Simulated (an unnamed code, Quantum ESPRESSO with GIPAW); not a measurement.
**Solid-state NMR of SiO2 by GIPAW**

The task is to compute the NMR parameters of SiO2 site by site.

Program: Quantum ESPRESSO with GIPAW 8.0dev (patched build). Level of theory: DFT, PBEsol, plane-wave PAW (pslibrary 1.0.0 recipes), scalar-relativistic, GIPAW; a patched development version of the program. Results are calculated unless marked as measured.

### 1. The structure

Symmetry: Ccce, No. 68, orthorhombic system. Conventional cell: a = 7.858 Å, b = 8.438 Å, c = 11.314 Å, α = 90.00°, β = 90.00°, γ = 90.00°. Nearest to Si lie 4 O at 1.61 to 1.64 Å. O has 2 Si at 1.61 Å nearest. Nearest to O lie 2 Si at 1.63 Å. O has 2 Si at 1.63 Å nearest. Nearest to O lie 2 Si at 1.64 Å. Farther neighbours and most contacts between anions are not listed.

The cell is a computed entry of the Materials Project; it need not be the form that is stable at ambient conditions.

This structure had its atoms relaxed beforehand (DFT, PBEsol, plane-wave PAW (pslibrary 1.0.0 recipes), Quantum ESPRESSO with GIPAW), starting from the database entry, since shieldings follow bond lengths closely.

### 2. The SCF step

First the ground state. The response equations take the occupied wavefunctions as exact, so conv_thr is set much tighter than for an energy. No empty states are asked for: the response is solved without them. The mesh has a spacing of 0.37 Å⁻¹ at most. The PAW files were made with ld1.x from the pslibrary 1.0.0 recipes, with GIPAW reconstruction switched on.

Input file scf.in:

```
&control
  calculation = 'scf'
  prefix = 'x'
  outdir = './tmp/'
  pseudo_dir = './'
/
&system
  ibrav = 0
  nat = 24
  ntyp = 2
  ecutwfc = 55
  ecutrho = 330
  nbnd = 64
/
&electrons
  conv_thr = 1.0d-10
  mixing_beta = 0.7
  electron_maxstep = 100
/
ATOMIC_SPECIES
  Si 28.085 Si.pbesol-n-kjpaw_psl.1.0.0-gipaw.UPF
  O 15.999 O.pbesol-n-kjpaw_psl.1.0.0-gipaw.UPF
CELL_PARAMETERS angstrom
  3.92892000 -4.21884000 0.00000000
  3.92892000 4.21884000 0.00000000
  0.00000000 0.00000000 11.31430000
ATOMIC_POSITIONS crystal
  Si 0.13083228 0.25945380 0.87854175
  Si 0.86916772 0.74054620 0.87854175
  Si 0.24054620 0.36916772 0.37854175
  Si 0.63083228 0.75945380 0.62145825
  Si 0.75945380 0.63083228 0.37854175
  Si 0.74054620 0.86916772 0.12145825
  Si 0.36916772 0.24054620 0.62145825
  Si 0.25945380 0.13083228 0.12145825
  O 0.75000000 0.75000000 0.75000000
  O -0.00000000 0.50000000 0.87653981
  O 0.00000000 0.00000000 0.88611472
  O 0.50000000 0.50000000 0.61388528
  O 0.21370076 0.21370076 0.50000000
  O 0.75000000 0.75000000 0.25000000
  O 0.25000000 0.25000000 0.25000000
  O 0.78629924 0.78629924 0.50000000
  O 0.50000000 0.50000000 0.38611472
  O -0.00000000 0.50000000 0.37653981
  O 0.50000000 0.00000000 0.62346019
  O 0.71370076 0.71370076 -0.00000000
  O 0.25000000 0.25000000 0.75000000
  O 0.00000000 0.00000000 0.11388528
  O 0.50000000 0.00000000 0.12346019
  O 0.28629924 0.28629924 -0.00000000
K_POINTS automatic
  3 3 2 0 0 0
```

Launch:

```console
$ mpirun -np 4 pw.x -nk 4 -in scf.in > scf.out
```

What it wrote:

```text
using ibrav=0 with symmetry is DISCOURAGED, use correct ibrav instead

     bravais-lattice index     =            0
     lattice parameter (alat)  =      10.8942  a.u.
     unit-cell volume          =    2531.1654 (a.u.)^3
     number of atoms/cell      =           24
     number of atomic types    =            2
     number of electrons       =       128.00
     number of Kohn-Sham states=           64
     kinetic-energy cutoff     =      55.0000  Ry
     charge density cutoff     =     330.0000  Ry
     scf convergence threshold =      1.0E-10
     mixing beta               =       0.7000
     number of iterations used =            8  plain     mixing
     Exchange-correlation= SLA-PW-PSX-PSC
                           (   1   4  10   8   0   0   0)
[...]
Si                4.00    28.08500     Si( 1.00)
     O                 6.00    15.99900     O ( 1.00)

      8 Sym. Ops., with inversion, found ( 4 have fractional translation)
[...]
number of k points=     8
[...]
Dense  grid:   256303 G-vectors     FFT dimensions: (  64,  64, 128)

     Smooth grid:   139427 G-vectors     FFT dimensions: (  54,  54, 108)

     Check: negative core charge=   -0.000003

     Initial potential from superposition of free atoms

     starting charge     127.9957, renormalised to     128.0000
     Starting wfcs are   96 randomized atomic wfcs

     Self-consistent Calculation

     iteration #  1     ecut=    55.00 Ry     beta= 0.70
     Davidson diagonalization with overlap
     ethr =  1.00E-02,  avg # of iterations =  2.0

     total energy              =   -1020.64186515 Ry
     estimated scf accuracy    <       7.75380682 Ry

     iteration #  2     ecut=    55.00 Ry     beta= 0.70
     Davidson diagonalization with overlap
     ethr =  6.06E-03,  avg # of iterations =  7.0

     total energy              =   -1025.46434522 Ry
     estimated scf accuracy    <       2.90741800 Ry

     iteration #  3     ecut=    55.00 Ry     beta= 0.70
     Davidson diagonalization with overlap
     ethr =  2.27E-03,  avg # of iterations =  2.0

     total energy              =   -1025.32295559 Ry
     estimated scf accuracy    <       0.83475479 Ry

[...]
total energy              =   -1026.11003548 Ry
[...]
iteration # 38     ecut=    55.00 Ry     beta= 0.70
     Davidson diagonalization with overlap
     ethr =  2.50E-13,  avg # of iterations =  2.0

     total energy              =   -1026.11003548 Ry
     estimated scf accuracy    <          2.1E-10 Ry

     iteration # 39     ecut=    55.00 Ry     beta= 0.70
     Davidson diagonalization with overlap
     ethr =  1.64E-13,  avg # of iterations =  5.6

     End of self-consistent calculation
     [one-electron energies left out]

!    total energy              =   -1026.11003548 Ry
     total all-electron energy =     -7034.963988 Ry
     estimated scf accuracy    <          5.3E-12 Ry

     The total energy is the sum of the following terms:
     one-electron contribution =    -412.53528535 Ry
     hartree contribution      =     270.09306751 Ry
     xc contribution           =    -169.39471341 Ry
     ewald contribution        =    -291.18184501 Ry
     one-center paw contrib.   =    -423.09125922 Ry

     convergence has been achieved in  39 iterations
[...]
JOB DONE.
```

Run time: 8.3 min. Hardware: 4 MPI ranks of Arm Neoverse V1, shared host; peak memory 2.1 GiB.

It converged in 39 cycles to an estimated accuracy of 5e-12 Ry, on 8 irreducible k-points.

### 3. GIPAW: job nmr

A uniform field breaks periodicity, so gipaw.x applies it as a wave of small q and takes the limit. It solves for the first-order states, builds the induced current and gets the field at each nucleus by Biot–Savart; the PAW spheres add what the smooth waves miss near the nuclei. pawproj makes the reconstruction use the PAW data sets' own projectors.

Input file nmr.in:

```
&inputgipaw
  job = 'nmr'
  prefix = 'x'
  tmp_dir = './tmp/'
  restart_mode = 'from_scratch'
  verbosity = 'low'
  q_gipaw = 0.01
  spline_ps = .true.
  conv_threshold = 1.0d-11
  use_nmr_macroscopic_shape = .false.
  pawproj(1) = .true.
  pawproj(2) = .true.
/
```

Launch:

```console
$ mpirun -np 4 gipaw.x -in nmr.in > nmr.out
```

What it wrote:

```text
[banner, memory and clock lines left out]
[a note of our patched build left out]

     Parallelizing q-star over 1 images

     IMPORTANT: XC functional enforced from input :
     Exchange-correlation= PBESOL
                           (   1   4  10   8   0   0   0)
     Any further DFT definition will be discarded
     Please, verify this is what you really want

     Check: negative core charge=   -0.000003
[...]
alpha_pv=     39.6119 eV

     spline_ps is .false., expect some extrapolation errors

     q-space interpolation up to    66.00 Rydberg

     GIPAW job: nmr
     NMR macroscopic correction: no
[...]
Computing the magnetic susceptibility     isolve=0    ethr=  0.1000E-10
     Starting from scratch
     k-point #    1 of     8      pool #  1    cpu time:       2.2
[...]
End of magnetic susceptibility calculation

     f-sum rule (1st term):
          -120.5273         -0.0000          0.0000
             0.0000       -120.5497          0.0000
             0.0000          0.0000       -120.5496

     f-sum rule (2nd term):
            -2.7811         -0.0000          0.0000
             0.0000         -2.7612          0.0000
             0.0000          0.0000         -2.7427

     f-sum rule (should be  -123.2831):
          -123.3084         -0.0000          0.0000
             0.0000       -123.3109          0.0000
             0.0000          0.0000       -123.2923

[... susceptibilities left out ...]
     Contributions to the NMR chemical shifts: -------------------------------

     Macroscopic shape contribution in ppm:                    0.00
             0.0000          0.0000          0.0000
             0.0000          0.0000          0.0000
             0.0000          0.0000          0.0000

     Core contribution in ppm:

     Atom  1  Si  pos: (  0.265986  0.094126  1.724218)  core sigma:         836.91
     Atom  2  Si  pos: (  1.097044 -0.094126  1.724218)  core sigma:         836.91
     Atom  3  Si  pos: (  0.415529  0.094126  0.742922)  core sigma:         836.91
     Atom  4  Si  pos: (  0.947500  0.094126  1.219668)  core sigma:         836.91
     Atom  5  Si  pos: (  0.947500 -0.094126  0.742922)  core sigma:         836.91
     Atom  6  Si  pos: (  1.097044  0.094126  0.238373)  core sigma:         836.91
     Atom  7  Si  pos: (  0.415529 -0.094126  1.219668)  core sigma:         836.91
     Atom  8  Si  pos: (  0.265986 -0.094126  0.238373)  core sigma:         836.91
     Atom  9  O   pos: (  1.022272 -0.000000  1.471943)  core sigma:         270.50
     Atom 10  O   pos: (  0.340757  0.365902  1.720289)  core sigma:         270.50
     Atom 11  O   pos: (  0.000000  0.000000  1.739080)  core sigma:         270.50
     Atom 12  O   pos: (  0.681515  0.000000  1.204805)  core sigma:         270.50
     Atom 13  O   pos: (  0.291280  0.000000  0.981295)  core sigma:         270.50
     Atom 14  O   pos: (  1.022272 -0.000000  0.490648)  core sigma:         270.50
     Atom 15  O   pos: (  0.340757  0.000000  0.490648)  core sigma:         270.50
     Atom 16  O   pos: (  1.071749  0.000000  0.981295)  core sigma:         270.50
     Atom 17  O   pos: (  0.681515  0.000000  0.757785)  core sigma:         270.50
     Atom 18  O   pos: (  0.340757  0.365902  0.738993)  core sigma:         270.50
[...]
Atom 23  O   pos: (  0.340757 -0.365902  0.242302)  core sigma:         270.50
     Atom 24  O   pos: (  0.390234 -0.000000  0.000000)  core sigma:         270.50

     Bare contribution in ppm:

     Atom  1  Si  pos: (  0.265986  0.094126  1.724218)  bare sigma:         -25.11
[...]
Atom  2  Si  pos: (  1.097044 -0.094126  1.724218)  bare sigma:         -25.11
[...]
Atom  3  Si  pos: (  0.415529  0.094126  0.742922)  bare sigma:         -25.11
[...]
Atom  4  Si  pos: (  0.947500  0.094126  1.219668)  bare sigma:         -25.11
[...]
Atom  5  Si  pos: (  0.947500 -0.094126  0.742922)  bare sigma:         -25.11
[...]
Atom  6  Si  pos: (  1.097044  0.094126  0.238373)  bare sigma:         -25.11
[...]
Atom  7  Si  pos: (  0.415529 -0.094126  1.219668)  bare sigma:         -25.11
[...]
Atom  8  Si  pos: (  0.265986 -0.094126  0.238373)  bare sigma:         -25.11
[...]
Atom  9  O   pos: (  1.022272 -0.000000  1.471943)  bare sigma:          58.55
[...]
Atom 10  O   pos: (  0.340757  0.365902  1.720289)  bare sigma:          59.26
[...]
Atom 11  O   pos: (  0.000000  0.000000  1.739080)  bare sigma:          53.72
[...]
Atom 12  O   pos: (  0.681515  0.000000  1.204805)  bare sigma:          53.72
[...]
Atom 13  O   pos: (  0.291280  0.000000  0.981295)  bare sigma:          55.81
[...]
Atom 14  O   pos: (  1.022272 -0.000000  0.490648)  bare sigma:          58.55
[...]
Atom 15  O   pos: (  0.340757  0.000000  0.490648)  bare sigma:          58.55
[...]
Atom 16  O   pos: (  1.071749  0.000000  0.981295)  bare sigma:          55.81
[...]
Atom 23  O   pos: (  0.340757 -0.365902  0.242302)  para_oo sigma:          -2.20
[...]
Atom 24  O   pos: (  0.390234 -0.000000  0.000000)  para_oo sigma:          -2.23
[...]
Paramagnetic US L_R Q_R contribution in ppm:

     Atom  1  Si  pos: (  0.265986  0.094126  1.724218)  para_lq sigma:           2.36
[...]
Atom  2  Si  pos: (  1.097044 -0.094126  1.724218)  para_lq sigma:           2.36
[...]
Atom  3  Si  pos: (  0.415529  0.094126  0.742922)  para_lq sigma:           2.36
[...]
Atom  4  Si  pos: (  0.947500  0.094126  1.219668)  para_lq sigma:           2.36
[...]
Atom  5  Si  pos: (  0.947500 -0.094126  0.742922)  para_lq sigma:           2.36
[...]
Atom  6  Si  pos: (  1.097044  0.094126  0.238373)  para_lq sigma:           2.36
[...]
Atom  7  Si  pos: (  0.415529 -0.094126  1.219668)  para_lq sigma:           2.36
[...]
Atom  8  Si  pos: (  0.265986 -0.094126  0.238373)  para_lq sigma:           2.36
[...]
Atom  9  O   pos: (  1.022272 -0.000000  1.471943)  para_lq sigma:        -203.89
[...]
Atom 10  O   pos: (  0.340757  0.365902  1.720289)  para_lq sigma:        -204.75
[...]
Atom 11  O   pos: (  0.000000  0.000000  1.739080)  para_lq sigma:        -205.86
[...]
Atom 12  O   pos: (  0.681515  0.000000  1.204805)  para_lq sigma:        -205.86
[...]
Atom 13  O   pos: (  0.291280  0.000000  0.981295)  para_lq sigma:        -204.71
[...]
Atom 14  O   pos: (  1.022272 -0.000000  0.490648)  para_lq sigma:        -203.89
[...]
Atom 15  O   pos: (  0.340757  0.000000  0.490648)  para_lq sigma:        -203.89
[...]
Atom 16  O   pos: (  1.071749  0.000000  0.981295)  para_lq sigma:        -204.71
[...]
Atom 17  O   pos: (  0.681515  0.000000  0.757785)  para_lq sigma:        -205.86
[...]
Atom 18  O   pos: (  0.340757  0.365902  0.738993)  para_lq sigma:        -204.75
[...]
Atom 23  O   pos: (  0.340757 -0.365902  0.242302)  para_lq sigma:        -204.75
[...]
Atom 24  O   pos: (  0.390234 -0.000000  0.000000)  para_lq sigma:        -204.71
[...]
Total NMR chemical shifts in ppm: ---------------------------------------
     (adopting the Simpson convention for anisotropy and asymmetry)-----------

     Atom  1  Si  pos: (  0.265986  0.094126  1.724218)  Total sigma:         443.03
           434.2590         -4.0099         -1.4263
            -4.3845        445.1693          0.1346
            10.2784          0.9941        449.6524

     Si      1    anisotropy:    -16.90    eta:    0.3967
[...]
Atom  2  Si  pos: (  1.097044 -0.094126  1.724218)  Total sigma:         443.03
[... its tensor is left out ...]
     Atom  3  Si  pos: (  0.415529  0.094126  0.742922)  Total sigma:         443.03
[... its tensor is left out ...]
     Atom  4  Si  pos: (  0.947500  0.094126  1.219668)  Total sigma:         443.03
[... its tensor is left out ...]
     Atom  5  Si  pos: (  0.947500 -0.094126  0.742922)  Total sigma:         443.03
[... its tensor is left out ...]
     Atom  6  Si  pos: (  1.097044  0.094126  0.238373)  Total sigma:         443.03
[... its tensor is left out ...]
     Atom  7  Si  pos: (  0.415529 -0.094126  1.219668)  Total sigma:         443.03
[... its tensor is left out ...]
     Atom  8  Si  pos: (  0.265986 -0.094126  0.238373)  Total sigma:         443.03
[... its tensor is left out ...]
     Atom  9  O   pos: (  1.022272 -0.000000  1.471943)  Total sigma:         202.42
           190.3563        -11.4834         41.0647
           -10.5552        182.2871        -37.3061
            31.9978        -31.8134        234.6248

     O       9    anisotropy:    100.95    eta:    0.2044
[...]
Atom 10  O   pos: (  0.340757  0.365902  1.720289)  Total sigma:         205.03
           168.1952          3.5208          0.0000
            15.5433        272.7356          0.0000
            -0.0000         -0.0000        174.1658

     O      10    anisotropy:    102.85    eta:    0.0997
[...]
Atom 11  O   pos: (  0.000000  0.000000  1.739080)  Total sigma:         186.49
           230.8437         22.1339          0.0000
            10.2963        159.8179         -0.0000
            -0.0000         -0.0000        168.8148

     O      11    anisotropy:     71.82    eta:    0.2616
[...]
Atom 12  O   pos: (  0.681515  0.000000  1.204805)  Total sigma:         186.49
[... its tensor is left out ...]
     Atom 13  O   pos: (  0.291280  0.000000  0.981295)  Total sigma:         192.76
           178.1047          0.0000         -0.0000
             0.0000        197.0461        -41.5559
            -0.0000        -30.7533        203.1146

     O      13    anisotropy:     65.41    eta:    0.3281
[...]
Atom 14  O   pos: (  1.022272 -0.000000  0.490648)  Total sigma:         202.42
[... its tensor is left out ...]
     Atom 15  O   pos: (  0.340757  0.000000  0.490648)  Total sigma:         202.42
[... its tensor is left out ...]
     Atom 16  O   pos: (  1.071749  0.000000  0.981295)  Total sigma:         192.76
[... its tensor is left out ...]
     Atom 17  O   pos: (  0.681515  0.000000  0.757785)  Total sigma:         186.49
[... its tensor is left out ...]
     Atom 18  O   pos: (  0.340757  0.365902  0.738993)  Total sigma:         205.03
[... its tensor is left out ...]
     Atom 19  O   pos: (  0.340757 -0.365902  1.223597)  Total sigma:         205.03
[... its tensor is left out ...]
     Atom 20  O   pos: (  0.972795  0.000000  0.000000)  Total sigma:         192.76
[... its tensor is left out ...]
     Atom 21  O   pos: (  0.340757  0.000000  1.471943)  Total sigma:         202.42
[... its tensor is left out ...]
     Atom 22  O   pos: (  0.000000  0.000000  0.223510)  Total sigma:         186.49
[... its tensor is left out ...]
     Atom 23  O   pos: (  0.340757 -0.365902  0.242302)  Total sigma:         205.03
[... its tensor is left out ...]
     Atom 24  O   pos: (  0.390234 -0.000000  0.000000)  Total sigma:         192.76
[... its tensor is left out ...]
```

Run time: 51 min. Hardware: 4 MPI ranks; peak memory 1.3 GiB.

The f-sum rule is met to 0.028 of 123.3 (0.02 %). Converged shieldings require that this miss be small, but a small miss does not prove them.

From the symmetric part of each tensor, with principal values σ11 ≤ σ22 ≤ σ33: σ_iso is their mean, the span is σ33 − σ11 and the skew 3(σ_iso − σ22)/span. (gipaw.x prints an anisotropy in another convention.)

```csv
site,atom no.,atoms in cell,σ_iso (ppm),span (ppm),skew
Si,1,8,443.0,19.1,-0.53
O(1),9,4,202.4,107.8,0.74
O(2),10,4,205.0,106.3,0.87
O(3),11,4,186.5,78.1,0.68
O(4),13,4,192.8,72.6,0.61
```

The macroscopic shape term is switched off. For a spherical sample the valence susceptibility of this run would add about 7 ppm to every site, a rough estimate, since the susceptibility converges slowly and lacks part of the PAW terms. Differences within the crystal don't depend on it, but shieldings of different compounds can't be compared to better than a few ppm without it.

In this run the largest span is that of O(1) (site symmetry -1), with principal values 161.9, 175.7 and 269.7 ppm.

[end of part 1 of 2]

[Banner, clock, file and message-heading lines were taken out of the pw.x and gipaw.x logs.]

[Logs are printed without paths, hosts, clocks, repeated set-up lines and the standing remarks that a program may print on its own settings, such as how far it seeks lower states.]

[Hosts, paths, dates, database ids (printed as entryN), source tags and the programs' standing remarks are cut or masked in the printed files.]

[Where no reference line passes its bar on scatter, no shift is given, so a measured shift of this compound may stand uncompared.]
